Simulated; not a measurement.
# Tl_Zn in ZnS (F-43m), charge +1, part 2 of 2

One charge state (+1) of a substitutional impurity in ZnS (F-43m), run in a cell of 54 host atoms with 1 Zn taken out and 1 Tl put in.

Plane-wave PAW DFT, r2SCAN; relaxation and single points of a defect supercell at fixed charge in a uniform background.

So far: The structure; Relaxing the atoms, r2SCAN.

## (3) Levels and charges at this geometry

Level of this step: plane-wave PAW DFT, r2SCAN; single point of a charged defect supercell on the structure relaxed with r2SCAN; PAW set soft_1.

The relaxed structure is kept and the sampling changed to a 2×2×2 shifted mesh. This run also reports how far each state near the gap is spread.

The sampling is now a 2×2×2 shifted mesh.

Input file qp1.point/input.yaml:

```yaml
crystal:
  checkpoint: "../qp1.relax.run"
  host: checkpoint
total_charge: 1
basis:
  ecutwfc: 500
  xc_grid: 2
hamiltonian:
  xc: r2scan
  pseudopotentials: { kind: paw, paw: { folder: soft_1 } }
kpoints:
  mp_grid: { grid: [2, 2, 2], shift: [0.5, 0.5, 0.5] }
scf:
  occupations: { method: fermi_dirac, width: 0.01 }
  max_iter: 60
output:
  forces: true
  eigenvalues: true
  charged_corrections:
    epsilon: 6.09
    static_epsilon: 9.21
    defect_position: [0.666667, 0.333333, 0.666667]
  eigenstates: { localisation: true }
  populations: true
  band_densities: [{ bands: [v1, v1] }, { bands: [c1, c1] }]
  write_density: true
  write_potential: true
  volumetric_format: npy
checkpoint:
  read: "../qp1.relax.run"
  write: "../qp1.point.run"
  compress: false
  write_wavefunctions: false
  write_every: 100000
```

Command:

```sh
$ dft run input.yaml --threads 4 --pin off --max-ram 15073MiB --backend cpu --events-out ev --progress --plain --runs-dir out
```

Numbers of over 12 decimals in the logs are rounded to 6 here.

Log:

```text
[...]
crystal.checkpoint: the structure is that of <dir>, a `relax` run, at its step 7: its result, under r2scan at a charge of 1 e; 54 atoms read, 0 with a starting moment; crystal.structure_sha256 for this input is
[...]
Crystal: 54 atoms, lattice volume = 1057.178 Å³
Basis set: ecut = 500 eV, 26813 PW (Γ), exchange–correlation on 180×180×180 points (8 copies of the dense FFT grid, shifted against one another)
Bands: 297, of which v1, the nominal top of the filled ones, is band 243 counted from 1 (242 counted from 0)
Symmetry: 1 space group operations
[...]
k-points: 4 of 8 (time reversal used)
[...]
SCF iter   8: F=-122442.897873 eV  HF=-122442.897873 eV  |F-HF|=8.35e-8  |Δ(HF+E_count)|=   2.11e-9  Δρ=3.34e-6  dr2=6.12e-8  dr2_τ=1.05e-9  ethr=2.06e-11  ⟨swp⟩=20.0  Hψ=13417  notcnv=0
SCF 1 converged in 8 iterations: F = -122442.897873 eV  dr2 = 6.12e-8
[...]
SCF converged after 8 iterations
Free energy (F): -122442.897873 eV
[...]
Internal energy: -122442.897873 eV  (E = F + TS)
E sigma→0 (E₀):  -122442.897873 eV
Fermi energy:    6.774074 eV
[...]
--- Forces (eV/Å), atoms counted from 1 ---
  atom   1  Zn     0.02943141     0.02292137     0.03022688
  atom   2  S     -0.03092052     0.00179318    -0.02898107
  [... 8 atoms left out ...]
  atom  11  Zn     0.02375866     0.02711304     0.02759940
  [... 10 atoms left out ...]
  atom  22  S      0.02591964     0.01787041     0.02437720
  [... 1 atom left out ...]
  atom  24  S     -0.01320592    -0.01876869    -0.13652982
  atom  25  Zn     0.00890217     0.03134374     0.04266511
  [... 2 atoms left out ...]
  atom  28  S     -0.02187381    -0.13502453    -0.02228406
  [... 6 atoms left out ...]
  atom  35  Zn     0.00703471     0.04408419     0.02981855
  [... 4 atoms left out ...]
  atom  40  S     -0.13781628    -0.01939380    -0.01125260
  [... 2 atoms left out ...]
  atom  43  Zn     0.02693937     0.02754080     0.02491277
  [... 3 atoms left out ...]
  atom  47  Tl     0.03508290     0.03228971     0.03233494
  [... 5 atoms left out ...]
  atom  53  Zn     0.02773881     0.02636201     0.02867058
  [... 1 atom left out ...]
  max |Σ_I F_I| component: 8.72e-4 eV/Å
--- Charged-cell corrections in eV (Makov–Payne, q = +1.000 e, ε = 6.090 of the electrons, 9.210 with the ions) ---
[...]
E_corr1          = +0.335193  (monopole, q²α_M/2εL)
  F Makov-Payne    = n/a  (the rows are of the electrons' constant alone; dft place-levels tells what screens the charge)
[...]
--- Band table (eV) ---
[...]
[... further k-points left out ...]
--- Löwdin populations: 54 sites ---
  site symbol       q [e]
     0     Zn     10.6702
     1      S      7.1210
  [... 8 atoms left out ...]
    10     Zn     10.6659
  [... 10 atoms left out ...]
    21      S      6.7881
  [... 1 atom left out ...]
    23      S      6.8028
    24     Zn     10.6664
  [... 2 atoms left out ...]
    27      S      6.8026
  [... 6 atoms left out ...]
    34     Zn     10.6664
  [... 4 atoms left out ...]
    39      S      6.8025
  [... 2 atoms left out ...]
    42     Zn     10.6659
  [... 3 atoms left out ...]
    46     Tl     12.7106
  [... 5 atoms left out ...]
    52     Zn     10.6659
  [... 1 atom left out ...]
  spilling = 0.010133 (of n_electrons = 486.000000)
--- Band densities, each state counted as filled ---
  window                                       electrons  max residual (eV)  cut levels
  bands: [v1, v1]                               2.000000             3.0e-9           1
  bands: [c1, c1]                               2.000000             1.7e-4           0
```

The job ended after 3.5 min (4 threads of Arm Neoverse V1, shared host; peak memory 7.1 GiB).

In the SCF lines HF is the Harris–Foulkes energy and dr2 the Hartree energy of the density residual, in eV; the loop may stop once dr2 is under the threshold and the program's other checks hold. Hψ counts applications of the Hamiltonian.

Under r2SCAN at a 2×2×2 shifted mesh the largest force component on this structure is 0.14 eV/Å, so it isn't at rest in these settings.

States next to the filling edge at the first k-point, on the run's own zero (eigenstates.tsv). The participation number counts the atoms that a state is spread over, of 54; bands count from 0.

```
spin  band  energy (eV)  occupation  participation  largest share on  share
both   237        5.072        2.00           36.1                S6   0.04
both   238        5.199        2.00           41.6               S14   0.04
both   239        5.279        2.00           42.6               S54   0.03
both   240        5.279        2.00           42.6                S2   0.03
both   241        5.702        2.00           40.7               S18   0.04
both   242        5.703        2.00           40.6                S8   0.04
both   243        7.839        0.00            7.0              Tl47   0.28
both   244        9.055        0.00           51.3               Zn3   0.03
both   245        9.681        0.00           47.3              Zn45   0.03
both   246        9.832        0.00           44.4              Zn21   0.05
both   247        9.915        0.00           48.9              Tl47   0.04
```

Under r2SCAN at the first k-point of a 2×2×2 shifted mesh, the highest filled state is spread over 41 of 54 atoms, and the lowest empty one, 2.14 eV above it, is spread over 7 of 54 atoms.

Löwdin populations of the atoms near the centre, and their excess over far atoms of the same element, which can also hold differences between inequivalent host sites (the log counts sites from 0):

```
atom  distance from the centre (Å)  electrons  excess
Tl47                          0.06     12.711       -
 S24                          2.49      6.803  -0.319
 S28                          2.49      6.803  -0.320
 S40                          2.50      6.802  -0.320
 S22                          2.56      6.788  -0.334
Zn53                          3.87     10.666  -0.005
Zn43                          3.87     10.666  -0.005
Zn25                          3.87     10.666  -0.004
```

Smooth density of the highest filled band in the ac plane at fractional y = 0.333, through the centre, with atoms of Zn and Tl within 0.45 Å of it.

Ten steps, logarithmic in the rise over the least value, from '_' (0.00 × 1e-2 Å⁻³) to '@' (3.51 × 1e-2 Å⁻³), each cell a mean:
```
%%##--::==++==--....##%%==..--++++==::__..##%%++::==++++--..__==
--==::--++**##**==....--::..--++****==::__..----::==**##**==::__
..__..::==**####**==::____..::==++****==::..__..::--++######++--
::..____::==**####**==::______::--++++++--::______::--++####**++
--..______::--++**++==--..______..::------::..______..--==++++++
::..________..::----::::..________..........____________::----::
==____________..--++++..____________::::--::______________::==**
@@**..::::::..__::##@@##::__......__..--====--..__......__..==%%
%%##--::======::__::####==..------::____::--==--..::----::..__--
::==----++****++--..::==::::--++++==::____::--::..::==++++--::__
____..::==**####**==::____..--==****++--..__......::--++****==::
::____..::==**####**==::____..--++****++--..______..::==++****==
--..______::==++**++==--..____..::========::__________::--==++==
::..________..::------::..________..::::::..____________..::::::
--______..____..--++++::____....____..::----______....____::--==
@@++..::----....--**@@%%==..----::....==##@@**::..----::....==%%
@@##----==++==--..::##@@**::==++++==::..==%%%%++::==++++--....++
--==::--++**##++--....==--::==**##**++::__..==--::==**##**==::__
__....::==**####**==::....::--++####**++::____..::==**######++--
::______::==**####**==::____..--++**##**==::..____::--++####**++
--..______::--++++++==::..____..::==++++==--..______..--==++++==
::..________..::::--::::..________..::--::::..__________..::::::
==______..____..--++**::______..____::--++++..____..______::==**
@@**..::--::..__--##@@%%--..::--::....--##@@%%--..----::__..++@@
```
Columns run along a (11.4 Å), rows up along c (11.4 Å). Atoms in or near the plane, at fractional coordinates: Zn at (0.00, 0.00), Zn at (0.00, 0.33), Zn at (0.00, 0.67), Zn at (0.33, 0.00), Zn at (0.33, 0.33), Zn at (0.32, 0.67), Zn at (0.67, 0.00), Zn at (0.67, 0.32), Tl at (0.67, 0.66).

Smooth density of the lowest empty band in the ac plane at fractional y = 0.333, through the centre, with atoms of Zn and Tl within 0.45 Å of it.

Ten even steps from '0' (-7.88 × 1e-2 Å⁻³) to '9' (8.46 × 1e-2 Å⁻³), each cell a mean:
```
44444444444544444444455444444444
44444444444444455555444444444444
44444444444444456776544444444444
44444444444444445566544444444444
44444444444444445555554444444444
44444444444444455677776554444444
44444444444444455799689865444444
55444444455544445688305975444445
55444444445544455567623775455444
44444444444444456655789975566544
55444444444445445776568975567654
55544444444445554566545665456654
55544444444444555445544555445544
55544444444444445544444444444444
44444444444444444444444444444444
54444444444444444444555444444445
55444444444444444444455444444444
44444444444444444444444444444444
44444444444444444444444444444444
44444444444444444444444444444444
44444444444444444444444444444444
44444444444444444444444444444444
44444444444445555544454444444444
44444444445544555554555444444444
```
Columns run along a (11.4 Å), rows up along c (11.4 Å). Atoms in or near the plane, at fractional coordinates: Zn at (0.00, 0.00), Zn at (0.00, 0.33), Zn at (0.00, 0.67), Zn at (0.33, 0.00), Zn at (0.33, 0.33), Zn at (0.32, 0.67), Zn at (0.67, 0.00), Zn at (0.67, 0.32), Tl at (0.67, 0.66).

Electrostatic potential energy in the ac plane at fractional y = 0.333, through the centre, with atoms of Zn and Tl within 0.45 Å of it. With pseudopotentials it is smooth inside the atoms' cores, unlike the true potential.

Ten even steps from '_' (-57 eV) to '@' (10 eV), each cell a mean:
```
__..==%%@@@@@@@@%%++..__::**@@@@@@@@@@%%==..__::##@@@@@@@@@@**::
++==**%%@@%%##%%%%%%##++++##@@@@%%##%%@@%%##++++##@@@@%%##%%@@##
@@@@@@@@@@@@##**##@@@@@@@@@@@@@@%%####%%@@@@@@@@@@@@@@%%**##%%@@
@@@@@@@@@@@@@@%%%%%%@@@@@@@@@@@@@@@@%%%%@@@@@@@@@@@@@@@@%%%%%%@@
@@@@@@@@@@@@@@@@@@@@@@@@@@@@@@@@@@@@@@@@@@@@@@@@@@@@@@@@@@@@@@@@
%%@@@@@@@@@@@@@@%%##%%@@@@@@@@@@@@@@%%##**##@@@@@@@@@@@@@@%%####
--**@@@@@@@@@@%%==::::++%%@@@@@@@@%%**------++%%@@@@@@@@@@##==::
__..**@@@@@@@@%%++______++%%@@@@@@@@##--------++%%@@@@@@@@%%--__
__..==%%@@@@@@@@%%==..__--##@@@@@@@@%%**--------**%%@@@@@@@@##--
**++**%%@@%%##%%%%%%**++++%%@@@@%%%%@@%%##==--==**%%@@%%%%%%@@%%
@@@@@@@@@@%%##**##@@@@@@@@@@@@@@%%##%%%%@@%%%%##%%@@@@%%####%%@@
@@@@@@@@@@@@%%%%%%%%@@@@@@@@@@@@@@%%%%%%@@@@@@@@@@@@@@@@%%%%%%@@
@@@@@@@@@@@@@@@@@@@@@@@@@@@@@@@@@@@@@@@@@@@@@@@@@@@@@@@@@@@@@@@@
@@@@@@@@@@@@@@@@%%##%%@@@@@@@@@@@@@@@@%%%%@@@@@@@@@@@@@@@@@@%%%%
==##@@@@@@@@@@%%**--::++%%@@@@@@@@@@%%++--==##@@@@@@@@@@@@##==--
__::**@@@@@@@@@@**..____==%%@@@@@@@@%%==____..++@@@@@@@@@@##--__
____==%%@@@@@@@@%%++..__::**@@@@@@@@@@##--____::##@@@@@@@@@@**::
++==++%%@@%%##%%%%%%##++++##@@@@%%##%%%%%%++--==##@@%%%%##%%%%##
@@%%%%@@@@@@##**##@@@@@@@@@@@@@@%%####%%@@@@%%%%@@@@@@%%**##%%@@
@@@@@@@@@@@@@@%%%%%%@@@@@@@@@@@@@@%%%%%%@@@@@@@@@@@@@@@@%%%%%%@@
@@@@@@@@@@@@@@@@@@@@@@@@@@@@@@@@@@@@@@@@@@@@@@@@@@@@@@@@@@@@@@@@
@@@@@@@@@@@@@@@@%%##%%@@@@@@@@@@@@@@@@%%##%%@@@@@@@@@@@@@@%%##%%
==##@@@@@@@@@@%%++::::++%%@@@@@@@@@@%%++::::++%%@@@@@@@@@@##--::
__::**@@@@@@@@%%++..____==%%@@@@@@@@%%++..____==%%@@@@@@@@##--__
```
Columns run along a (11.4 Å; values clipped at the 3rd and 97th percentile), rows up along c (11.4 Å). Atoms in or near the plane, at fractional coordinates: Zn at (0.00, 0.00), Zn at (0.00, 0.33), Zn at (0.00, 0.67), Zn at (0.33, 0.00), Zn at (0.33, 0.33), Zn at (0.32, 0.67), Zn at (0.67, 0.00), Zn at (0.67, 0.32), Tl at (0.67, 0.66).

## (4) Results

```json
{
 "charge": "+1",
 "total moment": "none, the run has no spin polarisation",
 "energy gained in the first finished relaxation of this state as set up": "1.74 eV, from the randomly displaced start",
 "largest displacement from the ideal sites": "0.22 Å",
 "neighbours of Tl47": "S 2.50, S 2.51, S 2.52, S 2.52, Zn 3.85, Zn 3.85, Zn 3.85, Zn 3.87, Zn 3.87, Zn 3.87, Zn 3.87, Zn 3.87, Zn 3.87 Å",
 "correction by place-levels, image charge and alignment (r2SCAN)": "0.38 eV",
 "move of Tl47 off its site": "0.05 Å",
 "highest filled state at the first k-point": "spread over 41 of 54 atoms",
 "lowest empty state at the first k-point": "2.14 eV above it, spread over 7 of 54 atoms"
}
```

At charge +1 the cell relaxes by 1.74 eV from its start (a figure that depends in part on that start) in its first finished relaxation; after the last one (r2SCAN) atoms stand up to 0.22 Å from the ideal sites; at the first k-point the highest filled state is spread over 41 of 54 atoms and the lowest empty one lies 2.14 eV above it. place-levels (r2SCAN) holds charge +1 at 0 μB (lowest) and 2 μB (1.99 eV over the lowest), and puts (+1/0) at 1.78 eV above the valence top, with a gap of 2.70 eV. The energy fell by 1.744 eV from the randomly displaced start; against the sites as typed, S22 ends farthest off, by 0.22 Å, once the mean shift is taken out. Against a neutral run at the same places, place-levels reads the difference in charge as narrow (0.60 Å where it is widest against the cell, wide from 1.62 Å); the carrier so read can be that of either run. What this leaves open: r2SCAN makes the gap too small and tends to spread out bound carriers; spin–orbit coupling, which can matter with heavy atoms, is left out; force components of up to 0.14 eV/Å remain in a run at the final settings.

[Logs are printed without paths, hosts, clocks, repeated set-up lines and the standing remarks that a program may print on its own settings, such as how far it seeks lower states.]

[Hosts, paths, dates, database ids (printed as entryN), source tags and the programs' standing remarks are cut or masked in the printed files.]

[A defect's name tells the site on which it was built; relaxed atoms can leave that site.]

[For some hosts the program warned that the k-mesh of the response run may be too coarse for force constants and the static dielectric constant; such warnings are not shown here.]
